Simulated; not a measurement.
# Mg_Al-H (0) in a 96-atom cell of AlN (P6_3mc)

How does the lattice of AlN (P6_3mc) respond to Mg_Al-H at charge 0, and which states lie at the filling edge? The model is a cell of 96 host atoms with 1 Mg put on a site of the host and 1 H added.

Program: an electronic-structure code. Level of theory: plane-wave PAW DFT, LDA; relaxation and single points of a defect supercell. Results are calculated unless marked as measured.

### Step 1. The starting structure

The cell holds 97 atoms: 47 Al, 48 N, 1 Mg and 1 H. Its edges and angles: a = 10.700 Å, b = 10.700 Å, c = 9.887 Å, α = 90.0°, β = 90.0°, γ = 120.0°. It derives from AlN (space group P6_3mc). Nearest the centre at fractional (0.500, 0.667, 0.440): N82 at 0.00 Å, H97 at 1.02 Å, Al76 at 1.88 Å, Al30 at 1.88 Å, Mg77 at 1.88 Å, Al73 at 1.89 Å, N91 at 3.05 Å, N45 at 3.05 Å.

Known beforehand: the electronic dielectric constant, (4.50, 4.50, 4.73), and the static one, (8.21, 8.21, 9.77), from a response run on this crystal (DFPT, PBEsol) at that run's own cell.

The cell's shortest repeat is 9.9 Å.

### Step 2. Geometry, LDA

Random displacements of about 0.05 Å break the site symmetry at the start, so that the relaxation can reach a distorted minimum if there is one. Forces are taken at the zone centre alone.

q0.relax_smeared/input.yaml

```yaml
crystal:
  lattice:
    - [4.63315671, 2.67495427, 0.0]
    - [-4.63315671, 2.67495427, 0.0]
    - [0.0, 0.0, 4.94327145]
  atoms:
    - { symbol: Al, position: [0.0, 0.33333333, 0.49700755] }
    - { symbol: Al, position: [0.33333333, 0.0, 0.49700755] }
    - { symbol: Al, position: [0.66666667, 0.66666667, 0.49700755] }
    - { symbol: Al, position: [0.0, 0.66666667, 0.99700755] }
    - { symbol: Al, position: [0.33333333, 0.33333333, 0.99700755] }
    - { symbol: Al, position: [0.66666667, 0.0, 0.99700755] }
    - { symbol: "N", position: [0.0, 0.66666667, 0.37899245] }
    - { symbol: "N", position: [0.33333333, 0.33333333, 0.37899245] }
    - { symbol: "N", position: [0.66666667, 0.0, 0.37899245] }
    - { symbol: "N", position: [0.0, 0.33333333, 0.87899245] }
    - { symbol: "N", position: [0.33333333, 0.0, 0.87899245] }
    - { symbol: "N", position: [0.66666667, 0.66666667, 0.87899245] }
  supercell: [2, 2, 2]
  defects:
    - { substitution: { at: 76, symbol: Mg } }
    - { interstitial: { symbol: H, position: [0.409243, 0.666666, 0.407372] } }
basis:
  ecutwfc: 420
  xc_grid: 2
hamiltonian:
  xc: lda
kpoints:
  mp_grid: { grid: [1, 1, 1] }
scf:
  occupations: { method: fermi_dirac, width: 0.01 }
  max_iter: 100
output:
  forces: true
  charged_corrections:
    epsilon: [4.5, 4.5, 4.73]
    static_epsilon: [8.21, 8.21, 9.77]
    defect_position: [0.5, 0.666667, 0.4395]
relax:
  f_tol: 0.01
  max_steps: 80
  random_displacement: { amplitude: 0.05, seed: 7 }
checkpoint:
  write: "../q0.relax_smeared.run"
  compress: false
  write_wavefunctions: true
  write_every: 100000
```

Launch:

```console
> dft run input.yaml --threads 4 --pin off --max-ram 7536MiB --backend cpu --events-out ev --progress --plain --runs-dir out
```

Numbers of over 12 decimals in the logs are rounded to 6 here.

Log:

```text
[... repeated set-up lines and file paths are left out, and long positions are rounded to six places ...]
Engine: dft, aarch64-unknown-linux-gnu
Pseudopotentials: kind: paw
Pseudopotential: Al, paw, valence charge 3, recommended cutoff 420 eV (normal), Al.paw
Pseudopotential: N, paw, valence charge 5, recommended cutoff 420 eV (normal), N.paw
Pseudopotential: Mg, paw, valence charge 10, recommended cutoff 420 eV (normal), Mg.paw
Pseudopotential: H, paw, valence charge 1, recommended cutoff 420 eV (normal), H.paw
Functional definition: SPW92
  exchange = slater_x
  correlation = pw_c
Crystal: 97 atoms, lattice volume = 980.230 Å³
Basis set: ecut = 420 eV, 19239 PW (Γ), exchange–correlation on 144×144×144 points (8 copies of the dense FFT grid, shifted against one another)
Bands: 293, of which v1, the nominal top of the filled ones, is band 196 counted from 1 (195 counted from 0)
Symmetry: 1 space group operations
k-points: 1
Non-local potential: Al, projectors of the file, l = 0: 2, l = 1: 2, l = 2: 1
Non-local potential: N, projectors of the file, l = 0: 2, l = 1: 2, l = 2: 1
Non-local potential: Mg, projectors of the file, l = 0: 3, l = 1: 2, l = 2: 1
Non-local potential: H, projectors of the file, l = 0: 2, l = 1: 1
PAW form: soft (Blöchl's): semilocal exchange-correlation on the pseudo side does not see the compensation charge
PAW frozen core: Al, regenerated for the run's functional, and the local potential with it (the file was generated under x = pbe(κ = 0.804, μ = 0.219515), c = pbe(β = 0.066725))
PAW frozen core: N, regenerated for the run's functional, and the local potential with it (the file was generated under x = pbe(κ = 0.804, μ = 0.219515), c = pbe(β = 0.066725))
PAW frozen core: Mg, regenerated for the run's functional, and the local potential with it (the file was generated under x = pbe(κ = 0.804, μ = 0.219515), c = pbe(β = 0.066725))
PAW one-centre angular grid: Al, 110 points (default); XC on 64 Gauss nodes
PAW one-centre angular grid: N, 110 points (default); XC on 64 Gauss nodes
PAW one-centre angular grid: Mg, 110 points (default); XC on 64 Gauss nodes
PAW one-centre angular grid: H, 110 points (default); XC on 64 Gauss nodes
Initial density: superposition of atomic densities (neutral atoms: chi_scale 0, normalization atom), corrected by the library's trained network
Initial wavefunctions: pseudopotential atomic-orbital guess
Functional: x = slater, c = lda
SCF iter   1: F=—  HF=-44110.888857 eV  |F-HF|=—  |Δ(HF+E_count)|=         —  Δρ=9.14e-3  dr2=9.43e-1  ethr=1.77e-3  ⟨swp⟩=6.0  Hψ=1338  notcnv=0  defer=43
preconditioner: auto → Resta (q_TF=auto, 2.342 Å⁻¹)  ε∞=4.2  [insulator: Δε(μ)=4.052 eV  Ē_g=13.084 eV  σ=0.010 eV  W_gap=1.00  n_scr=210 (ndim 8)  ℏωp=23.2 eV  f_vac=0.000  D(μ)=0.00/eV (n_scr^D=0)  ε∞_Penn≈4.2]
SCF iter   2: F=—  HF=-44110.597654 eV  |F-HF|=—  |Δ(HF+E_count)|=   2.91e-1  Δρ=3.20e-3  dr2=6.58e-2  ethr=2.40e-4  ⟨swp⟩=2.0  Hψ=465  notcnv=0  defer=88
SCF iter   3: F=—  HF=-44110.575442 eV  |F-HF|=—  |Δ(HF+E_count)|=   2.22e-2  Δρ=1.35e-3  dr2=1.30e-2  ethr=1.68e-5  ⟨swp⟩=2.0  Hψ=406  notcnv=0  defer=88
SCF iter   4: F=—  HF=-44110.570187 eV  |F-HF|=—  |Δ(HF+E_count)|=   5.25e-3  Δρ=2.08e-4  dr2=3.54e-4  ethr=3.32e-6  ⟨swp⟩=2.0  Hψ=406  notcnv=0  defer=88
SCF iter   5: F=—  HF=-44110.571120 eV  |F-HF|=—  |Δ(HF+E_count)|=   9.33e-4  Δρ=9.38e-5  dr2=7.82e-5  ethr=9.02e-8  ⟨swp⟩=3.0  Hψ=486  notcnv=0  defer=88
SCF iter   6: F=—  HF=-44110.571100 eV  |F-HF|=—  |Δ(HF+E_count)|=   1.98e-5  Δρ=1.82e-5  dr2=2.51e-6  ethr=1.99e-8  ⟨swp⟩=2.0  Hψ=397  notcnv=0  defer=88
SCF iter   7: F=-44110.571099 eV  HF=-44110.571100 eV  |F-HF|=4.33e-7  |Δ(HF+E_count)|=   4.22e-7  Δρ=7.35e-6  dr2=5.46e-7  ethr=6.38e-10  ⟨swp⟩=4.0  Hψ=803  notcnv=0
SCF 1 converged in 7 iterations: F = -44110.571099 eV  dr2 = 5.46e-7
  greatest PAW one-centre occupation: 1.002 electrons in one spin orbital (limit 2), on the Mg atom at site 76 (counted from 0), in its partial waves of l = 1
relax step   1: F+E_penalty+E_count = -44110.57109925 eV  Δ(F+E_penalty+E_count) = +0.000e0 eV  max|allowed force component| = 4.167e0 eV/Å  Δτ_max = 0.0000 Å  (7 SCF iters, dr2 threshold 2.50e-6 eV, accepted)
[... the SCF cycles and remarks between the steps are left out from here to the last step ...]
relax step   2: F+E_penalty+E_count = -44113.71024753 eV  Δ(F+E_penalty+E_count) = -3.139e0 eV  max|allowed force component| = 1.710e0 eV/Å  Δτ_max = 0.1722 Å  (6 SCF iters, dr2 threshold 1.00e-4 eV, accepted)
relax step   3: F+E_penalty+E_count = -44114.74667408 eV  Δ(F+E_penalty+E_count) = -1.036e0 eV  max|allowed force component| = 1.446e0 eV/Å  Δτ_max = 0.2000 Å  (6 SCF iters, dr2 threshold 1.00e-4 eV, accepted)
relax step   4: F+E_penalty+E_count = -44114.78683201 eV  Δ(F+E_penalty+E_count) = -4.016e-2 eV  max|allowed force component| = 5.813e-1 eV/Å  Δτ_max = 0.0930 Å  (5 SCF iters, dr2 threshold 1.00e-4 eV, accepted)
relax step   5: F+E_penalty+E_count = -44114.80261925 eV  Δ(F+E_penalty+E_count) = -1.579e-2 eV  max|allowed force component| = 5.444e-2 eV/Å  Δτ_max = 0.0403 Å  (4 SCF iters, dr2 threshold 5.46e-5 eV, accepted)
relax step   6: F+E_penalty+E_count = -44114.80289880 eV  Δ(F+E_penalty+E_count) = -2.796e-4 eV  max|allowed force component| = 6.343e-3 eV/Å  Δτ_max = 0.0025 Å  (5 SCF iters, dr2 threshold 1.85e-7 eV, accepted)
iter 1 solved again at ethr=4.85e-12 eV; its pass at ethr=3.10e-3 eV (dr2=1.90e-8 eV) is discarded
SCF iter   1: F=—  HF=-44114.802899 eV  |F-HF|=—  |Δ(HF+E_count)|=         —  Δρ=1.39e-6  dr2=1.94e-8  ethr=4.85e-12  ⟨swp⟩=1.0  Hψ=813  notcnv=0  defer=88
SCF iter   2: F=-44114.802899 eV  HF=-44114.802899 eV  |F-HF|=1.03e-9  |Δ(HF+E_count)|=   3.91e-9  Δρ=5.15e-7  dr2=2.87e-9  ethr=4.85e-12  ⟨swp⟩=3.0  Hψ=685  notcnv=0
SCF 7 converged in 2 iterations: F = -44114.802899 eV  dr2 = 2.87e-9
relax step   7: F+E_penalty+E_count = -44114.80289881 eV  Δ(F+E_penalty+E_count) = -8.898e-9 eV  max|allowed force component| = 6.350e-3 eV/Å  Δτ_max = 0.0000 Å  (2 SCF iters, accepted)
NSCF: frozen V_eff on 1 k-points
the band table was solved once a step of the walk had ended and its energy, with any forces and stress, was formed, with the checks that follow a solve (1386 applications of the Hamiltonian). They found nothing against the state; [...]
SCF converged after 2 iterations
Free energy (F): -44114.802899 eV
Harris-Foulkes:  -44114.802899 eV  (|F-HF|=1.03e-9)
Internal energy: -44114.802899 eV  (E = F + TS)
E sigma→0 (E₀):  -44114.802899 eV
Fermi energy:    9.365597 eV
--- Per-component energies (eV) ---
  E_band       = 393.186343
  E_kinetic    = 7746.859667
  E_local      = -12521.388625  (includes V_loc(G=0)·N_el)
  E_nonlocal   = 2855.358632
  E_hartree    = 4364.274916
  E_xc         = -4841.609707
  E_vxc        = -5202.416631  (∫ρ·V_xc dr)
  E_paw        = -26810.225141  (= ΣΔE_a)
  E_vpaw       = -1213.779962  (= ΣTr[D̂ρ^β])
  E_aug_tail   = 0.003163  (compensation charges beyond the density's cutoff)
  E_ewald      = -14914.687074
  E_core_change = 6.611270  (= ΣΔE_core)
  E_smearing   = -0.000000  (= −TS)
  E_closure    = 0.000000  (closes the sum)
  Σ components = -44114.802899   (vs F -44114.802899, Δ=0.00e0)
--- Forces (eV/Å), atoms counted from 1 ---
  atom   1  Al    -0.00008921     0.00074677    -0.00053831
  atom   2  Al     0.00052863     0.00064514    -0.00043442
  [... 27 atoms left out ...]
  atom  30  Al     0.00006332    -0.00115578     0.00252619
  [... 14 atoms left out ...]
  atom  45  N      0.00103360     0.00011736    -0.00015249
  [... 27 atoms left out ...]
  atom  73  Al     0.00091664     0.00083858    -0.00120958
  [... 2 atoms left out ...]
  atom  76  Al    -0.00129288     0.00096885     0.00306403
  atom  77  Mg    -0.00635013    -0.00317127    -0.00335235
  [... 1 atom left out ...]
  atom  79  N      0.00076168     0.00020635    -0.00108697
  [... 2 atoms left out ...]
  atom  82  N      0.00510285     0.00172854     0.00093354
  [... 8 atoms left out ...]
  atom  91  N      0.00054562     0.00056926    -0.00027884
  atom  92  N     -0.00012647    -0.00015111     0.00402261
  [... 4 atoms left out ...]
  atom  97  H      0.00154699     0.00226768    -0.00015102
  max |Σ_I F_I| component: 6.92e-6 eV/Å
--- Band table (eV) ---
  k-point 0: bands = ["-64.6733", "-32.1553", "-32.0974", "-32.0868", [... 285 left out ...] "17.5563", "17.7852", "17.8067", "17.8892"]
--- Relaxed structure (7 steps of the walk, 7 accepted, 0 SCFs on fresh bases) ---
  F+E_penalty+E_count = -44114.80289881 eV   max|allowed force component| = 6.350e-3 eV/Å
  atoms:
    - { symbol: Al, position: [0.000530, 0.166259, 0.248877] }
    - { symbol: Al, position: [0.166993, -0.000792, 0.248681] }
    [... 27 atoms left out ...]
    - { symbol: Al, position: [0.325734, 0.487692, 0.504982] }
    [... 14 atoms left out ...]
    - { symbol: N, position: [0.333358, 0.498892, 0.692557] }
    [... 27 atoms left out ...]
    - { symbol: Al, position: [0.502490, 0.666260, 0.234210] }
    [... 2 atoms left out ...]
    - { symbol: Al, position: [0.504288, 0.844811, 0.504964] }
    - { symbol: Mg, position: [0.664972, 0.666253, 0.495200] }
    [... 1 atom left out ...]
    - { symbol: N, position: [0.500902, 0.834490, 0.188666] }
    [... 2 atoms left out ...]
    - { symbol: N, position: [0.476743, 0.666258, 0.429820] }
    [... 8 atoms left out ...]
    - { symbol: N, position: [0.500725, 0.833624, 0.692548] }
    - { symbol: N, position: [0.664529, 0.666258, 0.699907] }
    [... 4 atoms left out ...]
    - { symbol: H, position: [0.383040, 0.666195, 0.399265] }
```

Wall time 40 s (4 threads of Arm Neoverse V2, shared host); peak memory 1.1 GiB.

The steps of the relaxation:

```csv
step,energy less that of the first step (eV),largest force component (eV/Å)
1,0.0000,4.1669
2,-3.1391,1.7099
3,-4.1756,1.4461
4,-4.2157,0.5813
5,-4.2315,0.0544
6,-4.2318,0.0063
7,-4.2318,0.0063
```

The atoms that moved most (Å, from the sites as typed, ahead of the random displacement, the mean shift of all atoms taken out):

```csv
atom,dx,dy,dz,length
H97,-0.243,-0.141,-0.080,0.292
N82,-0.216,-0.125,-0.096,0.267
Al73,0.023,0.013,-0.141,0.144
Al30,0.039,-0.105,0.064,0.129
Al76,-0.071,0.086,0.064,0.129
N83,0.087,-0.066,-0.041,0.117
N84,-0.014,0.108,-0.041,0.117
N92,-0.020,-0.012,0.103,0.106
```

The largest force component ends at 0.0064 eV/Å, within the tolerance of 0.01 eV/Å. The energy fell by 4.23 eV, counted from the randomly displaced start.

Neighbours of the ideal centre at the end:

```csv
atom,distance (Å)
N82,0.265
H97,1.311
Mg77,1.851
Al76,1.992
Al30,1.998
Al73,2.030
N79,3.059
N33,3.063
N80,3.068
N91,3.072
N36,3.075
N45,3.076
N35,3.079
Al85,3.100
N59,3.106
N12,3.114
```

Neighbours of the added atoms: H97: N82 1.05, Al30 1.99, Al76 1.99 Å.

[end of part 1 of 2]

[Logs are printed without paths, hosts, clocks, repeated set-up lines and the standing remarks that a program may print on its own settings, such as how far it seeks lower states.]

[Hosts, paths, dates, database ids (printed as entryN), source tags and the programs' standing remarks are cut or masked in the printed files.]

[A defect's name tells the site on which it was built; relaxed atoms can leave that site.]

[For some hosts the program warned that the k-mesh of the response run may be too coarse for force constants and the static dielectric constant; such warnings are not shown here.]
